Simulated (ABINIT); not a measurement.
# A GW chain in ABINIT: AlAs (F-43m), part 2 of 3

Aim: the G0W0 gap of AlAs (F-43m) on PBE, step by step.

ABINIT 10.8.3; PBE and many-body steps on it, plane waves. Known limits of the many-body steps: not at the basis limit; no spin-orbit coupling; coarse k mesh.

So far. Step 2 (Ground state): The gap is indirect, with the least direct gap 0.61 eV higher.

**3. Bands along the symmetry lines**

Level of this step: DFT, PBE, plane waves, norm-conserving pseudopotentials (ABINIT).

The cheap functional maps the bands first; the places of the edges decide which points the dearer methods must see.

File run.abi:

```
acell 3*1.0 Angstrom
rprim 
  0.000000000000 2.830400000000 2.830400000000
  2.830400000000 0.000000000000 2.830400000000
  2.830400000000 2.830400000000 -0.000000000000
ntypat 2
znucl 13 33
natom 2
typat 1 2
xred 
  0.000000000000 0.000000000000 0.000000000000
  0.250000000000 0.250000000000 0.250000000000
pp_dirpath "pseudos"
pseudos "Al.upf, As.upf"
ecut 44
iscf -2
irdden 1
kptopt 0
nkpt 50
kpt 
  0.00000000 0.00000000 0.00000000
  -0.06250000 -0.06250000 0.00000000
  -0.12500000 -0.12500000 0.00000000
  -0.18750000 -0.18750000 0.00000000
  -0.25000000 -0.25000000 0.00000000
  -0.31250000 -0.31250000 0.00000000
  -0.37500000 -0.37500000 0.00000000
  -0.43750000 -0.43750000 0.00000000
  -0.50000000 -0.50000000 0.00000000
  -0.48437500 -0.48437500 0.03125000
  -0.46875000 -0.46875000 0.06250000
  -0.45312500 -0.45312500 0.09375000
  -0.43750000 -0.43750000 0.12500000
  -0.42187500 -0.42187500 0.15625000
  -0.40625000 -0.40625000 0.18750000
  -0.39062500 -0.39062500 0.21875000
  -0.37500000 -0.37500000 0.25000000
  -0.37500000 0.00000000 0.37500000
  -0.32812500 0.00000000 0.32812500
  -0.28125000 0.00000000 0.28125000
  -0.23437500 0.00000000 0.23437500
  -0.18750000 0.00000000 0.18750000
  -0.14062500 0.00000000 0.14062500
  -0.09375000 0.00000000 0.09375000
  -0.04687500 0.00000000 0.04687500
  0.00000000 0.00000000 0.00000000
  0.00000000 0.00000000 0.06250000
  0.00000000 0.00000000 0.12500000
  0.00000000 0.00000000 0.18750000
  0.00000000 0.00000000 0.25000000
  0.00000000 0.00000000 0.31250000
  0.00000000 0.00000000 0.37500000
  0.00000000 0.00000000 0.43750000
  -0.00000000 -0.00000000 0.50000000
  -0.06250000 -0.03125000 0.46875000
  -0.12500000 -0.06250000 0.43750000
  -0.18750000 -0.09375000 0.40625000
  -0.25000000 -0.12500000 0.37500000
  -0.31250000 -0.15625000 0.34375000
  -0.37500000 -0.18750000 0.31250000
  -0.43750000 -0.21875000 0.28125000
  -0.50000000 -0.25000000 0.25000000
  -0.50000000 -0.28125000 0.21875000
  -0.50000000 -0.31250000 0.18750000
  -0.50000000 -0.34375000 0.15625000
  -0.50000000 -0.37500000 0.12500000
  -0.50000000 -0.40625000 0.09375000
  -0.50000000 -0.43750000 0.06250000
  -0.50000000 -0.46875000 0.03125000
  -0.50000000 -0.50000000 0.00000000
istwfk *1
nband 20
nbdbuf 2
tolwfr 1e-08
nstep 40
prtwf 0
prtvol 0
indata_prefix "in"
outdata_prefix "out"
tmpdata_prefix "tmp"
```

Run with:

```console
> OMP_NUM_THREADS=1 mpirun -n 8 abinit run.abi > log
```

Numbers of over 12 decimals in the logs are rounded to 6 here.

Log:

```text
.Version 10.8.3 of ABINIT. v10.8.2 released Aug 2026.

 Symmetries : space group F-4 3 m (#216); Bravais cF (face-center cubic)
[... echo of the input left out ...]
== DATASET  1 ==================================================================
-   mpi_nproc: 8, omp_nthreads: 1 (-1 if OMP is not activated)

--- !DatasetInfo
iteration_state: {dtset: 1, }
dimensions: {natom: 2, nkpt: 50, mband: 20, nsppol: 1, nspinor: 1, nspden: 1, mpw: 4314, }
cutoff_energies: {ecut:  44.0, pawecutdg:  -1.0, }
electrons: {nelect:   2.60000000E+01, charge:   0.00000000E+00, occopt:   1.00000000E+00, tsmear:   1.00000000E-02, }

 Real(R)+Recip(G) space primitive vectors, cartesian coordinates (Bohr,Bohr^-1):
 R(1)=  0.0000000  5.3486808  5.3486808  G(1)= -0.0934810  0.0934810  0.0934810
 R(2)=  5.3486808  0.0000000  5.3486808  G(2)=  0.0934810 -0.0934810  0.0934810
 R(3)=  5.3486808  5.3486808  0.0000000  G(3)=  0.0934810  0.0934810 -0.0934810
 Unit cell volume ucvol=  3.0603426E+02 bohr^3
 Angles (23,13,12)=  6.00000000E+01  6.00000000E+01  6.00000000E+01 degrees

 getcut: wavevector=  0.0000  0.0000  0.0000  ngfft=  48  48  48
         ecut(hartree)=     44.000   => boxcut(ratio)=   2.12514

--- Pseudopotential description ------------------------------------------------
- Al Generated using ONCVPSP code by D. R. Hamann
- 13.00000   3.00000  171031                  znucl, zion, pspdat
12 -101130 2 -1 1876                          pspcod,pspxc,lmax,lloc,mmax
     nproj     2     2     2
  pspatm : epsatm=    4.08140545
         --- l  ekb(1:nproj) -->
             0    5.126667    0.728291
             1    7.287548    0.832437
             2   -2.770497   -0.637722
 pspatm: atomic psp has been read  and splines computed

- As Generated using ONCVPSP code by D. R. Hamann
- 33.00000  23.00000  171031                  znucl, zion, pspdat
12 -101130 2 -1 1358                          pspcod,pspxc,lmax,lloc,mmax
     nproj     2     2     2
  pspatm : epsatm=   24.77333152
         --- l  ekb(1:nproj) -->
[...]
pspatm: atomic psp has been read  and splines computed

--------------------------------------------------------------------------------

================================================================================
 prteigrs : about to open file out_EIG
 Non-SCF case, kpt    1 (  0.00000  0.00000  0.00000), residuals and eigenvalues=
  5.27E-09  2.07E-09  7.38E-09  4.12E-09  1.56E-09  4.42E-09  2.39E-09  5.29E-09
  6.76E-09  7.86E-09  5.07E-09  6.61E-09  7.46E-09  5.62E-09  5.49E-09  1.85E-09
  8.67E-09  4.59E-09  5.27E-08  1.71E-07
 -6.6023E+00 -4.5201E+00 -4.5201E+00 -4.5201E+00 -1.1016E+00 -1.1016E+00
 -1.1016E+00 -1.1012E+00 -1.1012E+00 -2.7342E-01  1.6294E-01  1.6294E-01
  1.6294E-01  2.3806E-01  3.2071E-01  3.2071E-01  3.2071E-01  4.8937E-01
  4.9545E-01  4.9545E-01
 Non-SCF case, kpt    2 ( -0.06250 -0.06250  0.00000), residuals and eigenvalues=
[...]
4.9799E-01  5.0063E-01
 Non-SCF case, kpt    3 ( -0.12500 -0.12500  0.00000), residuals and eigenvalues=
[...]
4.44E-09  3.34E-09  8.18E-07  5.15E-06
[...]
5.0560E-01  5.2967E-01
[...]
Non-SCF case, kpt   49 ( -0.50000 -0.46875  0.03125), residuals and eigenvalues=
[...]
6.2461E-01  6.2488E-01
 Non-SCF case, kpt   50 ( -0.50000 -0.50000  0.00000), residuals and eigenvalues=
[...]
-1.1015E+00 -1.1012E+00 -1.1011E+00 -2.0124E-01 -3.6473E-02  8.3068E-02
  8.3068E-02  2.1570E-01  2.4749E-01  5.4237E-01  5.4237E-01  5.9532E-01
  6.2845E-01  6.2849E-01

--- !ResultsGS
iteration_state: {dtset: 1, }
comment   : Summary of ground state results
lattice_vectors:
- [  0.0000000,   5.3486808,   5.3486808, ]
- [  5.3486808,   0.0000000,   5.3486808, ]
- [  5.3486808,   5.3486808,  -0.0000000, ]
lattice_lengths: [   7.56418,    7.56418,    7.56418, ]
lattice_angles: [ 60.000,  60.000,  60.000, ] # degrees, (23, 13, 12)
lattice_volume:   3.0603426E+02
convergence: {deltae:  0.000E+00, res2:  0.000E+00, residm:  9.996E-09, diffor:  0.000E+00, }
etotal    :  -3.07602800E+02
entropy   :   0.00000000E+00
fermie    :   1.62937956E-01
cartesian_stress_tensor: null
pressure_GPa: null
xred      :
- [  0.0000E+00,   0.0000E+00,   0.0000E+00, Al]
- [  2.5000E-01,   2.5000E-01,   2.5000E-01, As]
cartesian_forces: null
force_length_stats: {min: null, max: null, mean: null, }

 Integrated electronic density in atomic spheres:
 ------------------------------------------------
 Atom  Sphere_radius  Integrated_density
[...]
================================================================================

 ----iterations are completed or convergence reached----

 Mean square residual over all n,k,spin=   49.327E-10; max=  99.956E-10
 reduced coordinates (array xred) for    2 atoms
       0.000000000000      0.000000000000      0.000000000000
       0.250000000000      0.250000000000      0.250000000000

 cartesian coordinates (angstrom) at end:
[...]
length scales=  1.889726125908  1.889726125908  1.889726125908 bohr
              =  1.000000000000  1.000000000000  1.000000000000 angstroms
 prteigrs : about to open file out_EIG
 Eigenvalues (hartree) for nkpt=  50  k points:
 kpt#   1, nband= 20, wtk=  1.00000, kpt=  0.0000  0.0000  0.0000 (reduced coord)
[...]
kpt#   2, nband= 20, wtk=  1.00000, kpt= -0.0625 -0.0625  0.0000 (reduced coord)
[...]
kpt#   3, nband= 20, wtk=  1.00000, kpt= -0.1250 -0.1250  0.0000 (reduced coord)
[...]
kpt#  49, nband= 20, wtk=  1.00000, kpt= -0.5000 -0.4687  0.0313 (reduced coord)
[...]
0.54137    0.58280    0.62461    0.62488
 kpt#  50, nband= 20, wtk=  1.00000, kpt= -0.5000 -0.5000  0.0000 (reduced coord)
  -6.60227   -4.52014   -4.52014   -4.52014   -1.10162   -1.10152   -1.10152   -1.10122
  -1.10114   -0.20124   -0.03647    0.08307    0.08307    0.21570    0.24749    0.54237
   0.54237    0.59532    0.62845    0.62849

== END DATASET(S) ==============================================================
================================================================================

 -outvars: echo values of variables after computation  --------
            nband          20
             nkpt          50
          spgroup         216
 [... the other variables as echoed above ...]

 Calculation completed.
```

The job ended after 12 s (8 MPI ranks of Arm Neoverse V2, shared host; peak memory 0.58 GiB).

This step gave:

* gap: 1.436 eV
* k of the valence top: 0, 0, 0
* k of the conduction bottom: -0.5, -0.5, 0
* least direct gap: 2.044 eV

The gap is 1.436 eV, as in the run before at this level.

Electronic bands along the path, in eV, zero at the top of the highest filled band:

| point | band 10 | band 11 | band 12 | band 13 | band 14 | band 15 | band 16 | band 17 |
| --- | --- | --- | --- | --- | --- | --- | --- | --- |
| Γ | -11.87 | 0.00 | 0.00 | 0.00 | 2.04 | 4.29 | 4.29 | 4.29 |
| halfway | -11.10 | -3.21 | -1.34 | -1.34 | 2.59 | 3.78 | 6.84 | 6.84 |
| X | -9.91 | -5.43 | -2.17 | -2.17 | 1.44 | 2.30 | 10.32 | 10.32 |
| halfway | -9.90 | -5.35 | -2.71 | -2.08 | 1.80 | 3.03 | 9.53 | 9.58 |
| U | -9.94 | -5.17 | -3.41 | -1.80 | 2.24 | 4.98 | 8.18 | 8.33 |
| jump to K | -9.94 | -5.17 | -3.41 | -1.80 | 2.24 | 4.98 | 8.18 | 8.33 |
| halfway | -11.03 | -3.68 | -2.00 | -0.46 | 3.71 | 4.97 | 5.18 | 5.93 |
| Γ | -11.87 | 0.00 | 0.00 | 0.00 | 2.04 | 4.29 | 4.29 | 4.29 |
| halfway | -11.30 | -3.39 | -0.48 | -0.48 | 2.61 | 4.92 | 4.92 | 6.45 |
| L | -10.46 | -5.57 | -0.83 | -0.83 | 2.14 | 4.69 | 4.69 | 7.76 |
| halfway | -10.20 | -5.26 | -2.69 | -1.54 | 3.67 | 4.25 | 6.69 | 7.66 |
| W | -9.88 | -5.08 | -3.18 | -2.82 | 4.33 | 5.65 | 5.71 | 6.07 |
| halfway | -9.89 | -5.28 | -2.69 | -2.54 | 2.50 | 3.41 | 8.13 | 8.86 |
| X | -9.91 | -5.43 | -2.17 | -2.17 | 1.44 | 2.30 | 10.32 | 10.32 |

The electronic bands as a text plot (rows in eV, shown from -8.0 to 6.9 only):

```
    6.6 |    +++           +++              +         ++++ ++
    6.0 |    +              +++++++                  +   +++
    5.3 |  ++                 +++  ++      +        +    + +
    4.7 | +              ++     ++++++   +++++++++++   ++   +
    4.1 |++  +                     ++++++           ++++++++
    3.5 |  ++ ++++      +     +++++++                ++     ++
    2.9 | +  +++  +    +   +++       +   ++++       +         ++
    2.2 |+      ++ ++++  ++           +++    +++++++         ++ +
    1.6 |         +++++++                                      ++
    1.0 |
    0.4 |
   -0.2 |****                   *************
   -0.9 |    *              ****   ***       ********
   -1.5 |  ** ****         *     ****    **         ***
   -2.1 |    *    *********     *                    * **     ***
   -2.7 |              **     ** **        *          *  ******
   -3.3 |     **         *****              *          *****
   -4.0 |       **              *            **
   -4.6 |         *         ****
   -5.2 |          *********                   **   *************
   -5.8 |                                        ***
   -6.4 |
   -7.1 |
   -7.7 |
         Γ           X  U|K            Γ         L        W     X
```

**4. Empty states on the mesh, 4×4×4 mesh, 94 bands**

The sums over transitions need many empty states on a uniform mesh; this step solves for them.

File run.abi:

```
acell 3*1.0 Angstrom
rprim 
  0.000000000000 2.830400000000 2.830400000000
  2.830400000000 0.000000000000 2.830400000000
  2.830400000000 2.830400000000 -0.000000000000
ntypat 2
znucl 13 33
natom 2
typat 1 2
xred 
  0.000000000000 0.000000000000 0.000000000000
  0.250000000000 0.250000000000 0.250000000000
pp_dirpath "pseudos"
pseudos "Al.upf, As.upf"
ecut 44
ngkpt 4 4 4
nshiftk 1
shiftk 0 0 0
kptopt 1
chksymbreak 0
iscf -2
irdden 1
istwfk *1
nband 94
nbdbuf 8
tolwfr 1e-09
nstep 60
prtvol 0
indata_prefix "in"
outdata_prefix "out"
tmpdata_prefix "tmp"
```

Log:

```text
.Version 10.8.3 of ABINIT. v10.8.2 released Aug 2026.

 Symmetries : space group F-4 3 m (#216); Bravais cF (face-center cubic)
[... echo of the input left out ...]
== DATASET  1 ==================================================================
-   mpi_nproc: 8, omp_nthreads: 1 (-1 if OMP is not activated)

--- !DatasetInfo
iteration_state: {dtset: 1, }
dimensions: {natom: 2, nkpt: 8, mband: 94, nsppol: 1, nspinor: 1, nspden: 1, mpw: 4314, }
cutoff_energies: {ecut:  44.0, pawecutdg:  -1.0, }
electrons: {nelect:   2.60000000E+01, charge:   0.00000000E+00, occopt:   1.00000000E+00, tsmear:   1.00000000E-02, }

 Real(R)+Recip(G) space primitive vectors, cartesian coordinates (Bohr,Bohr^-1):
 R(1)=  0.0000000  5.3486808  5.3486808  G(1)= -0.0934810  0.0934810  0.0934810
 R(2)=  5.3486808  0.0000000  5.3486808  G(2)=  0.0934810 -0.0934810  0.0934810
 R(3)=  5.3486808  5.3486808  0.0000000  G(3)=  0.0934810  0.0934810 -0.0934810
 Unit cell volume ucvol=  3.0603426E+02 bohr^3
 Angles (23,13,12)=  6.00000000E+01  6.00000000E+01  6.00000000E+01 degrees

 getcut: wavevector=  0.0000  0.0000  0.0000  ngfft=  48  48  48
         ecut(hartree)=     44.000   => boxcut(ratio)=   2.12514

--- Pseudopotential description ------------------------------------------------
- Al Generated using ONCVPSP code by D. R. Hamann
- 13.00000   3.00000  171031                  znucl, zion, pspdat
12 -101130 2 -1 1876                          pspcod,pspxc,lmax,lloc,mmax
     nproj     2     2     2
  pspatm : epsatm=    4.08140545
         --- l  ekb(1:nproj) -->
             0    5.126667    0.728291
             1    7.287548    0.832437
             2   -2.770497   -0.637722
 pspatm: atomic psp has been read  and splines computed

- As Generated using ONCVPSP code by D. R. Hamann
- 33.00000  23.00000  171031                  znucl, zion, pspdat
12 -101130 2 -1 1358                          pspcod,pspxc,lmax,lloc,mmax
     nproj     2     2     2
  pspatm : epsatm=   24.77333152
         --- l  ekb(1:nproj) -->
[...]
pspatm: atomic psp has been read  and splines computed

--------------------------------------------------------------------------------

================================================================================
 prteigrs : about to open file out_EIG
 Non-SCF case, kpt    1 (  0.00000  0.00000  0.00000), residuals and eigenvalues=
  4.04E-10  1.67E-10  2.40E-10  2.67E-10  3.45E-10  5.76E-10  9.66E-11  1.07E-10
  8.29E-11  1.30E-10  7.98E-10  2.35E-10  4.88E-10  2.09E-10  2.75E-10  1.69E-10
  5.44E-10  9.59E-10  2.25E-10  2.60E-10  2.90E-10  3.12E-11  1.63E-10  5.68E-10
[...]
1.90E-09  3.03E-09  2.84E-07  2.93E-06  1.32E-05  1.26E-05
 -6.6023E+00 -4.5201E+00 -4.5201E+00 -4.5201E+00 -1.1016E+00 -1.1016E+00
 -1.1016E+00 -1.1012E+00 -1.1012E+00 -2.7342E-01  1.6294E-01  1.6294E-01
[...]
2.9353E+00  3.0097E+00  3.0097E+00  3.0097E+00  3.0122E+00  3.0122E+00
  3.0684E+00  3.0684E+00  3.0684E+00  3.0746E+00
 prteigrs : prtvol=0 or 1, do not print more k-points.

--- !ResultsGS
iteration_state: {dtset: 1, }
comment   : Summary of ground state results
lattice_vectors:
- [  0.0000000,   5.3486808,   5.3486808, ]
- [  5.3486808,   0.0000000,   5.3486808, ]
- [  5.3486808,   5.3486808,  -0.0000000, ]
lattice_lengths: [   7.56418,    7.56418,    7.56418, ]
lattice_angles: [ 60.000,  60.000,  60.000, ] # degrees, (23, 13, 12)
lattice_volume:   3.0603426E+02
convergence: {deltae:  0.000E+00, res2:  0.000E+00, residm:  9.970E-10, diffor:  0.000E+00, }
etotal    :  -3.07602800E+02
entropy   :   0.00000000E+00
fermie    :   1.62937956E-01
cartesian_stress_tensor: null
pressure_GPa: null
xred      :
- [  0.0000E+00,   0.0000E+00,   0.0000E+00, Al]
- [  2.5000E-01,   2.5000E-01,   2.5000E-01, As]
cartesian_forces: null
force_length_stats: {min: null, max: null, mean: null, }

 Integrated electronic density in atomic spheres:
 ------------------------------------------------
 Atom  Sphere_radius  Integrated_density
[...]
================================================================================

 ----iterations are completed or convergence reached----

 Mean square residual over all n,k,spin=   43.220E-11; max=  99.698E-11
 reduced coordinates (array xred) for    2 atoms
       0.000000000000      0.000000000000      0.000000000000
       0.250000000000      0.250000000000      0.250000000000

 cartesian coordinates (angstrom) at end:
    1      0.000000     0.000000     0.000000
    2      1.415200     1.415200     1.415200
 length scales=  1.889726125908  1.889726125908  1.889726125908 bohr
              =  1.000000000000  1.000000000000  1.000000000000 angstroms
 prteigrs : about to open file out_EIG
 Eigenvalues (hartree) for nkpt=   8  k points:
 kpt#   1, nband= 94, wtk=  0.01563, kpt=  0.0000  0.0000  0.0000 (reduced coord)
[...]
2.53913    2.64093    2.64093    2.64093    2.64403    2.74987    2.74987    2.74987
   2.77954    2.77954    2.93533    2.93533    2.93533    3.00970    3.00970    3.00970
   3.01224    3.01224    3.06842    3.06842    3.06844    3.07461
 prteigrs : prtvol=0 or 1, do not print more k-points.

== END DATASET(S) ==============================================================
================================================================================

 -outvars: echo values of variables after computation  --------
            nband          94
             nkpt           8
          spgroup         216
 [... the other variables as echoed above ...]

 Calculation completed.
```

Wall time 13 s (8 MPI ranks); peak memory 0.6 GiB.

This step gave:

- gap: 1.436 eV
- k of the valence top: 0, 0, 0
- k of the conduction bottom: 0.5, 0.5, 0
- least direct gap: 2.044 eV
- k points computed: 8
- lowest point of the top converged band, above the valence top: 70.0661 eV

On this mesh the gap is 1.436 eV.

**5. Screening, 4×4×4 mesh, 86 bands, screening to 136.1 eV**

The RPA dielectric matrix is built and inverted for each q.

This step: RPA screening on PBE, plane waves, norm-conserving pseudopotentials.

Edit run.abi of step 4 so:

```diff
@@ -20,10 +20,11 @@
 chksymbreak 0
-iscf -2
-irdden 1
 istwfk *1
-nband 94
-nbdbuf 8
-tolwfr 1e-09
-nstep 60
-prtvol 0
+occopt 1
+irdwfk 1
+optdriver 3
+nband 86
+ecuteps 5
+inclvkb 2
+awtr 1
+symchi 1
 indata_prefix "in"
```

Log:

```text
.Version 10.8.3 of ABINIT. v10.8.2 released Aug 2026.

 Symmetries : space group F-4 3 m (#216); Bravais cF (face-center cubic)
[... echo of the input left out ...]
== DATASET  1 ==================================================================
-   mpi_nproc: 8, omp_nthreads: 1 (-1 if OMP is not activated)

--- !DatasetInfo
iteration_state: {dtset: 1, }
dimensions: {natom: 2, nkpt: 8, mband: 86, nsppol: 1, nspinor: 1, nspden: 1, mpw: 4314, }
cutoff_energies: {ecut:  44.0, pawecutdg:  -1.0, }
electrons: {nelect:   2.60000000E+01, charge:   0.00000000E+00, occopt:   1.00000000E+00, tsmear:   1.00000000E-02, }

 SCREENING: Calculation of the susceptibility and dielectric matrices

 Based on a program developped by R.W. Godby, V. Olevano, G. Onida, and L. Reining.
 Incorporated in ABINIT by V. Olevano, G.-M. Rignanese, and M. Torrent.
.Using double precision arithmetic ; gwpc =  8

[... cell and pseudopotentials left out ...]
--------------------------------------------------------------------------------

 ==== K-mesh for the wavefunctions ====
 Number of points in the irreducible wedge :     8
[... list of points left out ...]
 Together with 24 symmetry operations and time-reversal symmetry
 yields    64 points in the full Brillouin Zone.

 ==== Q-mesh for the screening function ====
 Number of points in the irreducible wedge :     8
[... list of points left out ...]
 Together with 24 symmetry operations and time-reversal symmetry
 yields    64 points in the full Brillouin Zone.

 setmesh: FFT mesh size selected  =    30x   30x   30
          total number of points  =        27000

 vcoul_init : cutoff-mode = AUXILIARY_FUNCTION
 q-points for optical limit:   1
     1)      0.000010    0.000020    0.000030

- screening: taking advantage of time-reversal symmetry
- Maximum band index for partially occupied states nbvw = 13
- Remaining bands to be divided among processors   nbcw = 73
- Number of bands treated by each node ~9

 Number of electrons calculated from density =   26.0000; Expected =   26.0000
 average of density, n =  0.084958
 r_s =    1.4111
 omega_plasma =   28.1162 [eV]

 calculating chi0 at frequencies [eV] :
  1    0.000000E+00    0.000000E+00
  2    0.000000E+00    2.811624E+01

--------------------------------------------------------------------------------
  q-point number  1        q = ( 0.000000, 0.000000, 0.000000) [r.l.u.]
--------------------------------------------------------------------------------
[... chi0 elements left out ...]
 For q-point:  0.000010 0.000020 0.000030
  dielectric constant =  14.2065
  dielectric constant without local fields =  15.9518

  Average fulfillment of the sum rule on Im[epsilon] for q-point    1 :     37.56  [%]
[... wings left out ...]
  q-point number  2        q = ( 0.250000, 0.000000, 0.000000) [r.l.u.]
--------------------------------------------------------------------------------
[... chi0 elements left out ...]
  Average fulfillment of the sum rule on Im[epsilon] for q-point    2 :     42.43  [%]

 [... 6 further q-points ...]
```

Elapsed: 13 s, on 8 MPI ranks; peak memory 1.4 GiB; 1.7 min of CPU time.

Numbers from this step:

```yaml
eps_infinity_with_local_fields_on_this_mesh_along_the_program_s_q_direction: 14.21
the_same_without_local_fields: 15.95
plasma_frequency: 28.12 eV
plane_waves_in_the_screening_matrix: 169
```

Local fields lower ε∞ by 11 %. On a Γ-centred mesh this coarse the value itself is usually too large, while a short band sum pulls it down.

(Part 2 of 3 ends here.)

[Paths, hosts, dates, memory and timing lines, banners, echoed tables and standing remarks are left out of the program output.]

[Logs are printed without paths, hosts, clocks, repeated set-up lines and the standing remarks that a program may print on its own settings, such as how far it seeks lower states.]

[Runs of the session that timed out or met a known fault of the program may be left out.]

[Hosts, paths, dates, database ids (printed as entryN), source tags and the programs' standing remarks are cut or masked in the printed files.]

[G0W0 gaps are taken among the corrected bands and points alone; a level outside them can change the order at an edge.]

[Where the unnamed code stands beside ABINIT at settings called matched, ABINIT's density can come from a denser mesh and the files from another edition; pairs whose starting gaps differed by over 0.03 eV were left out, so agreement reads better than it is.]
